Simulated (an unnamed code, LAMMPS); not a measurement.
**What do other settings change for Li+ TFSI- in propylene carbonate and sulfolane at 400 K (145 atoms)?**

Density of this cell: 1.34 g/cm³. The cell holds 145 atoms: 25 O, 8 S, 38 C, 66 H, 1 N, 6 F and 1 Li. Its edges and angles: a = 11.760 Å, b = 11.760 Å, c = 11.760 Å, α = 90.0°, β = 90.0°, γ = 90.0°. 3 propylene carbonate, 6 sulfolane, 1 Li+, 1 TFSI- placed at random, at 1.34 g/cm³; overlaps pushed apart, then 10 ps at 550 K with Joung-Cheatham ions (J. Phys. Chem. B 112, 9020 (2008)); MMFF94 bonds, angles, torsions, charges and radii (Halgren, J. Comput. Chem. 17, 490 (1996)) in harmonic and 12-6 forms; charges of ions scaled by 0.8. Snapshot after 30 ps at 400 K and fixed volume.

Geometry: as built.

Reference run: Kohn-Sham DFT, PBE+D4, PAW (set soft_2), plane waves (unnamed code), cutoff 420 eV, Γ point, fermi-dirac smearing of 0.025 eV.

| Quantity | Value |
| --- | --- |
| r.m.s. force component | 1.065 eV/Å |
| pressure | 3.239 GPa |
| gap (highest filled to lowest empty level) | 4.267 eV |
| SCF cycles | 11 |
| time | 25 s on 4 threads of Arm Neoverse V2, shared host |

**Question.** The same geometry is run again with each of these changes. How far do the results move, and how long does each run take?
- k-mesh 2×2×2
- support functions low
- cutoff 300 eV
- cutoff 500 eV
- functional PBE0+D4
- support functions medium
- basis.ecutrho_ratio = 8 and crystal.symmetry.detect = false

Differences are against the plane-wave reference (Kohn-Sham DFT, PBE+D4, PAW (set soft_2), plane waves), whose r.m.s. force component is 1.06 eV/Å. Energies are set beside the reference only for runs with its functional, potentials and electron count. The program adds a Pulay correction for the finite basis to its stress, so pressure follows the cutoff otherwise than in a code without one. Times are for 4 threads of Arm Neoverse V2, shared host. The reference's time includes ELF and grids, which some other runs skip.

| run | Δ force, r.m.s. (meV/Å) | share of r.m.s. force (%) | Δ energy (meV/atom) | Δ pressure (GPa) | Δ gap (eV) | cycles | time | host memory (GiB) |
| --- | --- | --- | --- | --- | --- | --- | --- | --- |
| reference | - | - | - | - | - | 11 | 25 s | 2.1 |
| k-mesh 2×2×2 | 0.912 | 0.0856 | 0.022 | -0.0015 | -5.0e-4 | 11 | 3.6 min | 5.6 |
| support functions low | 5.77 | 0.542 | -4.37 | -0.0253 | 1.0e-4 | 14 | 2.5 min | 3.7 |
| cutoff 300 eV | 90.9 | 8.54 | 156 | 0.581 | 0.0069 | 11 | 18 s | 1.4 |
| cutoff 500 eV | 4.08 | 0.383 | -2.90 | -0.0141 | 2.0e-4 | 11 | 29 s | 2.6 |
| functional PBE0+D4 | 343 | 32.2 | - | -3.29 | 2.56 | 18 | 5.2 min | 5.1 |
| support functions medium | 5.74 | 0.539 | -4.37 | -0.0271 | 6.0e-4 | 17 | 2.9 min | 4.0 |
| basis.ecutrho_ratio = 8 and crystal.symmetry.detect = false | 0.004 | 3.0e-4 | - | 0 | 0 | 11 | 26 s | 3.2 |

The change to functional PBE0+D4 moves the forces by 343 meV/Å r.m.s. (32 %). Among numerical settings the force difference runs from 0.004 meV/Å (basis.ecutrho_ratio = 8 and crystal.symmetry.detect = false) to 91 meV/Å (cutoff 300 eV). At 145 atoms the fastest of the runs at a preset level, support functions low, takes roughly 6.0 times the time of plane waves (whose run also made extra analyses, so the like-for-like ratio is larger), in 14 SCF cycles against 11. Differences between support functions and plane waves include what basis error the plane-wave run still has. The gap changes by +2.56 eV with PBE0 (besides, the parameters of the dispersion term change with the functional). 

[Hosts, paths, dates, database ids (printed as entryN), source tags and the programs' standing remarks are cut or masked in the printed files.]

[The MMFF94 radii named for the starting cell were scaled by 0.96; in molecules described by MMFF94, hydrogen bound to N, O or S took a small fixed 12-6 site in their place.]
